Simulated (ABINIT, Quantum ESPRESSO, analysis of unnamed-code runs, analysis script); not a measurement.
Records of electronic-structure calculations.

### MgH2 (P4_2/mnm):H_i, transition levels from a 72-atom cell (Quantum ESPRESSO)

The cell holds 73 atoms: 24 Mg and 49 H. Cell: a = 8.950 Å, b = 8.950 Å, c = 9.023 Å, α = 90.0°, β = 90.0°, γ = 90.0°. It derives from MgH2 (space group P4_2/mnm). Nearest the centre at fractional (0.440, 0.288, 0.826): H73 at 0.94 Å, Mg13 at 1.69 Å, H16 at 1.81 Å, H15 at 1.84 Å, H3 at 1.92 Å, Mg68 at 2.45 Å, H54 at 2.47 Å, Mg56 at 2.53 Å.

```
method                                                                                                      : Quantum ESPRESSO plane-wave DFT, PBEsol, GBRV 1.5 PBEsol potentials; relaxation of all atoms of a defect supercell (and 2 further levels or steps)
program                                                                                                     : Quantum ESPRESSO 7.5 and analysis script
settings of one run                                                                                         : k points one point (1/4, 1/4, 1/4), cutoff 544.228 eV, 149 bands, potential files Mg: mg_pbesol_v1.4.uspp.F.UPF, H: h_pbesol_v1.4.uspp.F.UPF, valence Mg: 10.0, H: 1.0 e, potential kinds Mg: us, H: us, pp set GBRV 1.5 PBEsol, ecut scale 0.9, cell from relaxed with Quantum ESPRESSO at this level in an earlier run
cost                                                                                                        : 3 runs, 37 min in all on 8 MPI ranks of Arm Neoverse V2, shared host (the runs of this entry)
notes                                                                                                       : The program’s warnings: the system is metallic, specify occupations. Keep in mind: one k-point off the zone centre stands for the whole zone; periodic copies of the defect are only 9.0 Å apart; PBEsol makes the gap too small and tends to spread out bound carriers.
gap of the host                                                                                             : 3.52 eV
level (plus 1/minus 1)                                                                                      : 2.46 eV above the valence top
formation energy at charge plus 1, Fermi level at the valence top, the exchanged atoms from their elements  : -1.16 eV
formation energy at charge 0, Fermi level at the valence top, the exchanged atoms from their elements       : 2.13 eV
formation energy at charge minus 1, Fermi level at the valence top, the exchanged atoms from their elements : 3.75 eV
```

With Quantum ESPRESSO, H_i has (+1/−1) at 2.46 eV above the valence top, in a gap of 3.52 eV (charges −1 to +1 were run). The largest correction, 0.185 eV at charge +1, is 0.210 eV from the point charge and -0.025 eV from the shift.

[Logs are printed without paths, hosts, clocks, repeated set-up lines and the standing remarks that a program may print on its own settings, such as how far it seeks lower states.]

[Hosts, paths, dates, database ids (printed as entryN), source tags and the programs' standing remarks are cut or masked in the printed files.]
